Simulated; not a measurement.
**GaN (F-43m): Al_Ga, q = 0**

One charge state (0) of a substitutional impurity in GaN (F-43m), run in a cell of 54 host atoms with 1 Ga taken out and 1 Al put in.

Main program and level: unnamed code; plane-wave PAW DFT, r2SCAN; relaxation and single points of a defect supercell.

### 1. The structure

The cell holds 54 atoms: 26 Ga, 27 N and 1 Al. Cell: a = 9.542 Å, b = 9.542 Å, c = 9.542 Å, α = 60.0°, β = 60.0°, γ = 60.0°. It derives from GaN (space group F-43m). Nearest the centre at fractional (0.333, 0.667, 0.667): Al35 at 0.00 Å, N30 at 1.95 Å, N18 at 1.95 Å, N34 at 1.95 Å, N36 at 1.95 Å, Ga33 at 3.18 Å, Ga17 at 3.18 Å, Ga29 at 3.18 Å.

Coordinates:

```xyz
54
Lattice="0.0000 6.7473 6.7473 6.7473 0.0000 6.7473 6.7473 6.7473 0.0000" Properties=species:S:1:pos:R:3 pbc="T T T"
Ga    0.0000    0.0000    0.0000
N     1.1245    1.1245    1.1245
Ga    2.2491    2.2491    0.0000
N     3.3736    3.3736    1.1245
Ga    4.4982    4.4982    0.0000
N     5.6227    5.6227    1.1245
Ga    2.2491    0.0000    2.2491
N     3.3736    1.1245    3.3736
Ga    4.4982    2.2491    2.2491
N     5.6227    3.3736    3.3736
Ga    6.7473    4.4982    2.2491
N     7.8718    5.6227    3.3736
Ga    4.4982    0.0000    4.4982
N     5.6227    1.1245    5.6227
Ga    6.7473    2.2491    4.4982
N     7.8718    3.3736    5.6227
Ga    8.9964    4.4982    4.4982
N    10.1209    5.6227    5.6227
Ga    0.0000    2.2491    2.2491
N     1.1245    3.3736    3.3736
Ga    2.2491    4.4982    2.2491
N     3.3736    5.6227    3.3736
Ga    4.4982    6.7473    2.2491
N     5.6227    7.8718    3.3736
Ga    2.2491    2.2491    4.4982
N     3.3736    3.3736    5.6227
Ga    4.4982    4.4982    4.4982
N     5.6227    5.6227    5.6227
Ga    6.7473    6.7473    4.4982
N     7.8718    7.8718    5.6227
Ga    4.4982    2.2491    6.7473
N     5.6227    3.3736    7.8718
Ga    6.7473    4.4982    6.7473
N     7.8718    5.6227    7.8718
Al    8.9964    6.7473    6.7473
N    10.1209    7.8718    7.8718
Ga    0.0000    4.4982    4.4982
N     1.1245    5.6227    5.6227
Ga    2.2491    6.7473    4.4982
N     3.3736    7.8718    5.6227
Ga    4.4982    8.9964    4.4982
N     5.6227   10.1209    5.6227
Ga    2.2491    4.4982    6.7473
N     3.3736    5.6227    7.8718
Ga    4.4982    6.7473    6.7473
N     5.6227    7.8718    7.8718
Ga    6.7473    8.9964    6.7473
N     7.8718   10.1209    7.8718
Ga    4.4982    4.4982    8.9964
N     5.6227    5.6227   10.1209
Ga    6.7473    6.7473    8.9964
N     7.8718    7.8718   10.1209
Ga    8.9964    8.9964    8.9964
N    10.1209   10.1209   10.1209
```

Known beforehand: the electronic dielectric constant, 6.00, and the static one, 10.56, computed on the host (DFPT, PBEsol, on the r2SCAN cell), and a cell off the functional's own equilibrium shifts the ionic part.

The cell's shortest repeat is 9.5 Å.

### 2. Relaxing the atoms, r2SCAN

Random displacements of about 0.05 Å break the site symmetry at the start, so that the relaxation can reach a distorted minimum if there is one. Forces are taken on a 2×2×2 shifted mesh.

Contents of q0.relax/input.yaml:

```yaml
crystal:
  lattice:
    - [0.0, 6.74729083, 6.74729083]
    - [6.74729083, 0.0, 6.74729083]
    - [6.74729083, 6.74729083, 0.0]
  atoms:
    - { symbol: Ga, position: [0.0, 0.0, 0.0] }
    - { symbol: "N", position: [0.08333333, 0.08333333, 0.08333333] }
    - { symbol: Ga, position: [0.0, 0.0, 0.33333333] }
    - { symbol: "N", position: [0.08333333, 0.08333333, 0.41666667] }
    - { symbol: Ga, position: [0.0, 0.0, 0.66666667] }
    - { symbol: "N", position: [0.08333333, 0.08333333, 0.75] }
    - { symbol: Ga, position: [0.0, 0.33333333, 0.0] }
    - { symbol: "N", position: [0.08333333, 0.41666667, 0.08333333] }
    - { symbol: Ga, position: [0.0, 0.33333333, 0.33333333] }
    - { symbol: "N", position: [0.08333333, 0.41666667, 0.41666667] }
    - { symbol: Ga, position: [0.0, 0.33333333, 0.66666667] }
    - { symbol: "N", position: [0.08333333, 0.41666667, 0.75] }
    - { symbol: Ga, position: [0.0, 0.66666667, 0.0] }
    - { symbol: "N", position: [0.08333333, 0.75, 0.08333333] }
    - { symbol: Ga, position: [0.0, 0.66666667, 0.33333333] }
    - { symbol: "N", position: [0.08333333, 0.75, 0.41666667] }
    - { symbol: Ga, position: [0.0, 0.66666667, 0.66666667] }
    - { symbol: "N", position: [0.08333333, 0.75, 0.75] }
    - { symbol: Ga, position: [0.33333333, 0.0, 0.0] }
    - { symbol: "N", position: [0.41666667, 0.08333333, 0.08333333] }
    - { symbol: Ga, position: [0.33333333, 0.0, 0.33333333] }
    - { symbol: "N", position: [0.41666667, 0.08333333, 0.41666667] }
    - { symbol: Ga, position: [0.33333333, 0.0, 0.66666667] }
    - { symbol: "N", position: [0.41666667, 0.08333333, 0.75] }
    - { symbol: Ga, position: [0.33333333, 0.33333333, 0.0] }
    - { symbol: "N", position: [0.41666667, 0.41666667, 0.08333333] }
    - { symbol: Ga, position: [0.33333333, 0.33333333, 0.33333333] }
    - { symbol: "N", position: [0.41666667, 0.41666667, 0.41666667] }
    - { symbol: Ga, position: [0.33333333, 0.33333333, 0.66666667] }
    - { symbol: "N", position: [0.41666667, 0.41666667, 0.75] }
    - { symbol: Ga, position: [0.33333333, 0.66666667, 0.0] }
    - { symbol: "N", position: [0.41666667, 0.75, 0.08333333] }
    - { symbol: Ga, position: [0.33333333, 0.66666667, 0.33333333] }
    - { symbol: "N", position: [0.41666667, 0.75, 0.41666667] }
    - { symbol: Al, position: [0.33333333, 0.66666667, 0.66666667] }
    - { symbol: "N", position: [0.41666667, 0.75, 0.75] }
    - { symbol: Ga, position: [0.66666667, 0.0, 0.0] }
    - { symbol: "N", position: [0.75, 0.08333333, 0.08333333] }
    - { symbol: Ga, position: [0.66666667, 0.0, 0.33333333] }
    - { symbol: "N", position: [0.75, 0.08333333, 0.41666667] }
    - { symbol: Ga, position: [0.66666667, 0.0, 0.66666667] }
    - { symbol: "N", position: [0.75, 0.08333333, 0.75] }
    - { symbol: Ga, position: [0.66666667, 0.33333333, 0.0] }
    - { symbol: "N", position: [0.75, 0.41666667, 0.08333333] }
    - { symbol: Ga, position: [0.66666667, 0.33333333, 0.33333333] }
    - { symbol: "N", position: [0.75, 0.41666667, 0.41666667] }
    - { symbol: Ga, position: [0.66666667, 0.33333333, 0.66666667] }
    - { symbol: "N", position: [0.75, 0.41666667, 0.75] }
    - { symbol: Ga, position: [0.66666667, 0.66666667, 0.0] }
    - { symbol: "N", position: [0.75, 0.75, 0.08333333] }
    - { symbol: Ga, position: [0.66666667, 0.66666667, 0.33333333] }
    - { symbol: "N", position: [0.75, 0.75, 0.41666667] }
    - { symbol: Ga, position: [0.66666667, 0.66666667, 0.66666667] }
    - { symbol: "N", position: [0.75, 0.75, 0.75] }
  host:
    repeats: [3, 3, 3]
    atoms:
      - { symbol: Ga, position: [0.0, 0.0, 0.0] }
      - { symbol: "N", position: [0.25, 0.25, 0.25] }
basis:
  ecutwfc: 500
  xc_grid: 2
hamiltonian:
  xc: r2scan
  pseudopotentials: { kind: paw, paw: { folder: soft_1 } }
kpoints:
  mp_grid: { grid: [2, 2, 2], shift: [0.5, 0.5, 0.5] }
scf:
  occupations: { method: fixed }
  max_iter: 80
output:
  forces: true
  charged_corrections:
    epsilon: 6.0
    static_epsilon: 10.56
    defect_position: [0.333333, 0.666667, 0.666667]
relax:
  f_tol: 0.02
  max_steps: 80
  random_displacement: { amplitude: 0.05, seed: 1565 }
checkpoint:
  write: "../q0.relax.run"
  compress: false
  write_wavefunctions: true
  write_every: 100000
```

On the command line:

```console
$ dft run input.yaml --threads 4 --pin off --max-ram 7536MiB --backend cpu --events-out ev --progress --plain --runs-dir out
```

Numbers of over 12 decimals in the logs are rounded to 6 here.

Output:

```text
[... repeated set-up lines and file paths are left out, and long positions are rounded to six places ...]
Engine: dft, aarch64-unknown-linux-gnu
Pseudopotentials: kind: paw
Pseudopotential: Ga, paw, valence charge 13, recommended cutoff 500 eV (meta_gga), soft_1/Ga.paw
Pseudopotential: N, paw, valence charge 5, recommended cutoff 500 eV (meta_gga), soft_1/N.paw
Pseudopotential: Al, paw, valence charge 3, recommended cutoff 500 eV (meta_gga), soft_1/Al.paw
Functional definition: r2SCAN
  parameter k0 = 0.174
  parameter k1 = 0.065
  parameter a1 = 4.9479
  exchange = r2scan_x(k0 = k0, k1 = k1, a1 = a1)
  correlation = r2scan_c
Crystal: 54 atoms, lattice volume = 614.353 Å³
Basis set: ecut = 500 eV, 15593 PW (Γ), exchange–correlation on 144×144×144 points (8 copies of the dense FFT grid, shifted against one another)
Bands: 292, of which v1, the nominal top of the filled ones, is band 238 counted from 1 (237 counted from 0)
Symmetry: 1 space group operations
k-points: 4 of 8 (time reversal used)
Non-local potential: Ga, projectors of the file, l = 0: 2, l = 1: 2, l = 2: 3, l = 3: 1
Non-local potential: N, projectors of the file, l = 0: 2, l = 1: 2, l = 2: 1
Non-local potential: Al, projectors of the file, l = 0: 2, l = 1: 2, l = 2: 1
PAW form: soft (Blöchl's): semilocal exchange-correlation on the pseudo side does not see the compensation charge
PAW frozen core: Ga, regenerated for the run's functional (the file was generated under x = pbe(κ = 0.804, μ = 0.219515), c = pbe(β = 0.066725))
PAW frozen core: N, regenerated for the run's functional (the file was generated under x = pbe(κ = 0.804, μ = 0.219515), c = pbe(β = 0.066725))
PAW frozen core: Al, regenerated for the run's functional (the file was generated under x = pbe(κ = 0.804, μ = 0.219515), c = pbe(β = 0.066725))
PAW one-centre angular grid: Ga, 590 points (default); XC on 160 Gauss nodes
PAW one-centre angular grid: N, 302 points (default); XC on 160 Gauss nodes
PAW one-centre angular grid: Al, 302 points (default); XC on 160 Gauss nodes
Initial density: superposition of atomic densities (chi_scale 0.1, normalization cell, long waves kept (reshape's long-wave potential 0.09 eV rms))
Initial wavefunctions: pseudopotential atomic-orbital guess
Functional: x = r2scan, c = r2scan; τ floored in thin density (d = 2e-4 eV/Å³)
SCF iter   1: F=—  HF=-109526.130515 eV  |F-HF|=—  |Δ(HF+E_count)|=         —  Δρ=1.16e-1  dr2=6.82e1  dr2_τ=7.88e0  ethr=3.10e-3  ⟨swp⟩=4.0  Hψ=3087  notcnv=0  defer=197
preconditioner: auto → Resta (q_TF=auto, 2.615 Å⁻¹)  ε∞=4.4  [insulator: Δε(μ)=3.316 eV  Ē_g=17.814 eV  n_scr=168 (ndim 8)  ℏωp=32.7 eV  f_vac=0.000  ε∞_Penn≈4.4]
SCF iter   2: F=—  HF=-109511.738822 eV  |F-HF|=—  |Δ(HF+E_count)|=    1.44e1  Δρ=5.16e-2  dr2=9.22e0  dr2_τ=1.03e0  ethr=3.10e-3  ⟨swp⟩=3.0  Hψ=2252  notcnv=0  defer=205
SCF iter   3: F=—  HF=-109512.793682 eV  |F-HF|=—  |Δ(HF+E_count)|=    1.05e0  Δρ=1.81e-2  dr2=1.51e0  dr2_τ=1.02e-1  ethr=1.94e-3  ⟨swp⟩=2.0  Hψ=986  notcnv=0  defer=203
SCF iter   4: F=—  HF=-109512.729840 eV  |F-HF|=—  |Δ(HF+E_count)|=   6.38e-2  Δρ=3.48e-3  dr2=4.79e-2  dr2_τ=2.92e-3  ethr=3.18e-4  ⟨swp⟩=2.0  Hψ=1275  notcnv=0  defer=206
SCF iter   5: F=—  HF=-109512.769595 eV  |F-HF|=—  |Δ(HF+E_count)|=   3.98e-2  Δρ=2.02e-3  dr2=1.84e-2  dr2_τ=1.30e-3  ethr=1.01e-5  ⟨swp⟩=2.0  Hψ=1928  notcnv=0  defer=208
SCF iter   6: F=—  HF=-109512.757437 eV  |F-HF|=—  |Δ(HF+E_count)|=   1.22e-2  Δρ=3.44e-4  dr2=8.17e-4  dr2_τ=3.00e-5  ethr=3.87e-6  ⟨swp⟩=2.0  Hψ=1928  notcnv=0  defer=208
SCF iter   7: F=—  HF=-109512.757624 eV  |F-HF|=—  |Δ(HF+E_count)|=   1.87e-4  Δρ=1.18e-4  dr2=7.64e-5  dr2_τ=8.45e-6  ethr=1.72e-7  ⟨swp⟩=2.0  Hψ=2111  notcnv=0  defer=203
SCF iter   8: F=—  HF=-109512.757642 eV  |F-HF|=—  |Δ(HF+E_count)|=   1.78e-5  Δρ=5.69e-5  dr2=1.88e-5  dr2_τ=2.36e-6  ethr=2.10e-9  ⟨swp⟩=4.0  Hψ=3932  notcnv=0
SCF iter   9: F=-109512.757642 eV  HF=-109512.757642 eV  |F-HF|=3.25e-7  |Δ(HF+E_count)|=   4.85e-7  Δρ=1.49e-5  dr2=1.33e-6  dr2_τ=1.09e-7  ethr=2.10e-9  ⟨swp⟩=4.0  Hψ=3116  notcnv=0
SCF 1 converged in 9 iterations: F = -109512.757642 eV  dr2 = 1.33e-6
  greatest PAW one-centre occupation: 0.994 electrons in one spin orbital (limit 2), on the Ga atom at site 46 (counted from 0), in its partial waves of l = 2
relax step   1: F+E_penalty+E_count = -109512.75764177 eV  Δ(F+E_penalty+E_count) = +0.000e0 eV  max|allowed force component| = 1.711e0 eV/Å  Δτ_max = 0.0000 Å  (9 SCF iters, dr2 threshold 1.00e-5 eV, accepted)
[... the SCF cycles and remarks between the steps are left out from here to the last step ...]
relax step   2: F+E_penalty+E_count = -109513.86500456 eV  Δ(F+E_penalty+E_count) = -1.107e0 eV  max|allowed force component| = 9.047e-1 eV/Å  Δτ_max = 0.0676 Å  (6 SCF iters, dr2 threshold 1.00e-4 eV, accepted)
relax step   3: F+E_penalty+E_count = -109514.19992490 eV  Δ(F+E_penalty+E_count) = -3.349e-1 eV  max|allowed force component| = 1.162e-2 eV/Å  Δτ_max = 0.0445 Å  (6 SCF iters, dr2 threshold 5.12e-5 eV, accepted)
iter 1 solved again at ethr=2.02e-9 eV; its pass at ethr=3.10e-3 eV (dr2=9.63e-6 eV) is discarded
SCF iter   1: F=—  HF=-109514.199932 eV  |F-HF|=—  |Δ(HF+E_count)|=         —  Δρ=4.08e-5  dr2=9.63e-6  dr2_τ=5.65e-7  ethr=2.02e-9  ⟨swp⟩=1.0  Hψ=2944  notcnv=0  defer=203
SCF iter   2: F=—  HF=-109514.199930 eV  |F-HF|=—  |Δ(HF+E_count)|=   1.99e-6  Δρ=2.00e-5  dr2=2.66e-6  dr2_τ=1.07e-7  ethr=2.02e-9  ⟨swp⟩=2.0  Hψ=1912  notcnv=0  defer=203
SCF iter   3: F=—  HF=-109514.199930 eV  |F-HF|=—  |Δ(HF+E_count)|=   3.36e-7  Δρ=1.21e-5  dr2=1.04e-6  dr2_τ=1.46e-8  ethr=5.60e-10  ⟨swp⟩=2.0  Hψ=1882  notcnv=0  defer=203
SCF iter   4: F=-109514.199930 eV  HF=-109514.199931 eV  |F-HF|=2.20e-8  |Δ(HF+E_count)|=   3.28e-7  Δρ=2.73e-6  dr2=4.16e-8  dr2_τ=6.52e-9  ethr=2.10e-11  ⟨swp⟩=2.0  Hψ=4063  notcnv=0
SCF 4 converged in 4 iterations: F = -109514.199930 eV  dr2 = 4.16e-8
relax step   4: F+E_penalty+E_count = -109514.19993050 eV  Δ(F+E_penalty+E_count) = -5.602e-6 eV  max|allowed force component| = 1.142e-2 eV/Å  Δτ_max = 0.0000 Å  (4 SCF iters, accepted)
NSCF: frozen V_eff on 4 k-points
the band table was solved once a step of the walk had ended and its energy, with any forces and stress, was formed, with the checks that follow a solve (4641 applications of the Hamiltonian). They found nothing against the state; [...]
iter 1 solved again at ethr=8.74e-12 eV; its pass at ethr=3.10e-3 eV (dr2=4.16e-8 eV) is discarded
SCF iter   1: F=—  HF=-109514.199931 eV  |F-HF|=—  |Δ(HF+E_count)|=         —  Δρ=2.73e-6  dr2=4.16e-8  dr2_τ=6.52e-9  ethr=8.74e-12  ⟨swp⟩=1.0  Hψ=3244  notcnv=0
SCF iter   2: F=-109514.199931 eV  HF=-109514.199931 eV  |F-HF|=1.83e-9  |Δ(HF+E_count)|=   4.83e-9  Δρ=1.07e-6  dr2=7.46e-9  dr2_τ=8.48e-10  ethr=8.74e-12  ⟨swp⟩=3.0  Hψ=3088  notcnv=0
SCF 5 converged in 2 iterations: F = -109514.199931 eV  dr2 = 7.46e-9
NSCF: frozen V_eff on 4 k-points
the band table was solved once a step of the walk had ended and its energy, with any forces and stress, was formed, with the checks that follow a solve (3556 applications of the Hamiltonian). They found nothing against the state; [...]
SCF converged after 2 iterations
Free energy (F): -109514.199931 eV
Harris-Foulkes:  -109514.199931 eV  (|F-HF|=1.83e-9)
Internal energy: -109514.199931 eV  (E = F + TS)
E sigma→0 (E₀):  -109514.199931 eV
Fermi energy:    9.237301 eV
--- Per-component energies (eV) ---
  E_band       = -418.952735
  E_kinetic    = 6406.521151
  E_local      = -37797.535617  (includes V_loc(G=0)·N_el)
  E_nonlocal   = -1335.688053
  E_hartree    = 23819.980846
  E_xc         = -3107.225570
  E_vxc        = -3756.826601  (∫ρ·V_xc dr)
  E_paw        = -56281.955130  (= ΣΔE_a)
  E_vpaw       = -11780.225261  (= ΣTr[D̂ρ^β])
  E_aug_tail   = 0.000428  (compensation charges beyond the density's cutoff)
  E_vtau       = 204.839149  (kinetic-family band-sum trace: ∫τ·v_τ [+ j·A + Jᵃ·Aᵃ] dr)
  E_ewald      = -41200.459929
  E_core_change = -17.838057  (= ΣΔE_core)
  E_smearing   = -0.000000  (= −TS)
  E_closure    = 0.000000  (closes the sum)
  Σ components = -109514.199931   (vs F -109514.199931, Δ=0.00e0)
--- Forces (eV/Å), atoms counted from 1 ---
  atom   1  Ga    -0.00686729     0.00158399    -0.00238443
  atom   2  N      0.00375778     0.00229349     0.00531450
  [... 14 atoms left out ...]
  atom  17  Ga    -0.00290846     0.00474229    -0.00049605
  atom  18  N      0.00770597    -0.00434854    -0.00115360
  [... 6 atoms left out ...]
  atom  25  Ga     0.00503176    -0.00234965    -0.00410098
  [... 3 atoms left out ...]
  atom  29  Ga     0.00149298    -0.00405980    -0.00121009
  atom  30  N      0.00344131     0.00104346    -0.00259940
  [... 2 atoms left out ...]
  atom  33  Ga     0.00126245     0.00503874    -0.00045445
  atom  34  N     -0.00654943    -0.00747023     0.01138230
  atom  35  Al    -0.00928014     0.00283468    -0.00767185
  atom  36  N      0.00460190     0.00264826     0.00934798
  [... 10 atoms left out ...]
  atom  47  Ga     0.00374716    -0.00006526    -0.00900984
  [... 7 atoms left out ...]
  max |Σ_I F_I| component: 2.13e-3 eV/Å
--- Band table (eV) ---
  k-point 0: bands = ["-7.3338", "-6.8540", "-6.6568", "-6.6565", [... 284 left out ...] "18.7141", "18.8351", "19.1971", "20.0508"]
  k-point 1: bands = ["-7.1435", "-6.9823", "-6.8326", "-6.7296", [... 284 left out ...] "18.3830", "18.8735", "19.1303", "19.2710"]
  [... further k-points left out ...]
--- Relaxed structure (4 steps of the walk, 4 accepted, 0 SCFs on fresh bases) ---
  F+E_penalty+E_count = -109514.19993050 eV   max|allowed force component| = 1.142e-2 eV/Å
  atoms:
    - { symbol: Ga, position: [-4.646815501016283e-5, 0.000607, -0.000580] }
    - { symbol: N, position: [0.083346, 0.083811, 0.082753] }
    [... 14 atoms left out ...]
    - { symbol: Ga, position: [0.000706, 0.667253, 0.666207] }
    - { symbol: N, position: [0.089574, 0.748359, 0.747387] }
    [... 6 atoms left out ...]
    - { symbol: Ga, position: [0.333529, 0.334594, -0.001538] }
    [... 3 atoms left out ...]
    - { symbol: Ga, position: [0.333452, 0.334585, 0.666259] }
    - { symbol: N, position: [0.414714, 0.423382, 0.747334] }
    [... 2 atoms left out ...]
    - { symbol: Ga, position: [0.333329, 0.667227, 0.333581] }
    - { symbol: N, position: [0.414563, 0.748370, 0.422397] }
    - { symbol: Al, position: [0.333301, 0.667220, 0.666114] }
    - { symbol: N, position: [0.414428, 0.748484, 0.747431] }
    [... 10 atoms left out ...]
    - { symbol: Ga, position: [0.665876, 0.334614, 0.666105] }
    [... 7 atoms left out ...]
```

The job ended after 4.9 min (4 threads of Arm Neoverse V1, shared host; peak memory 5.1 GiB; 19 min of CPU time).

The steps of the relaxation:

| step | energy less that of the first step (eV) | largest force component (eV/Å) |
| --- | --- | --- |
| 1 | 0.0000 | 1.7114 |
| 2 | -1.1074 | 0.9047 |
| 3 | -1.4423 | 0.0116 |
| 4 | -1.4423 | 0.0114 |

The atoms that moved most (Å, from the sites as typed, ahead of the random displacement, the mean shift of all atoms taken out):

| atom | dx | dy | dz | length |
| --- | --- | --- | --- | --- |
| N34 | 0.028 | 0.028 | -0.029 | 0.049 |
| N36 | -0.027 | -0.029 | -0.029 | 0.049 |
| N18 | -0.028 | 0.028 | 0.028 | 0.049 |
| N30 | 0.028 | -0.027 | 0.029 | 0.048 |
| Ga53 | 0.002 | -0.007 | -0.006 | 0.009 |
| Ga5 | -0.006 | 0.006 | -0.001 | 0.009 |
| Ga29 | 0.006 | 0.002 | 0.006 | 0.009 |
| Ga25 | -0.002 | -0.005 | 0.006 | 0.008 |

The largest force component ends at 0.0114 eV/Å, within the tolerance of 0.02 eV/Å. The energy fell by 1.44 eV, counted from the randomly displaced start.

Neighbours of Al35 at the end:

| atom | distance (Å) |
| --- | --- |
| N36 | 1.899 |
| N34 | 1.899 |
| N18 | 1.899 |
| N30 | 1.900 |
| Ga5 | 3.172 |
| Ga53 | 3.172 |
| Ga13 | 3.172 |
| Ga21 | 3.172 |
| Ga25 | 3.173 |
| Ga29 | 3.173 |
| Ga31 | 3.173 |
| Ga51 | 3.173 |
| Ga33 | 3.173 |
| Ga23 | 3.173 |
| Ga17 | 3.173 |
| Ga47 | 3.174 |

[end of part 1 of 2]

[Logs are printed without paths, hosts, clocks, repeated set-up lines and the standing remarks that a program may print on its own settings, such as how far it seeks lower states.]

[Hosts, paths, dates, database ids (printed as entryN), source tags and the programs' standing remarks are cut or masked in the printed files.]

[A defect's name tells the site on which it was built; relaxed atoms can leave that site.]

[For some hosts the program warned that the k-mesh of the response run may be too coarse for force constants and the static dielectric constant; such warnings are not shown here.]
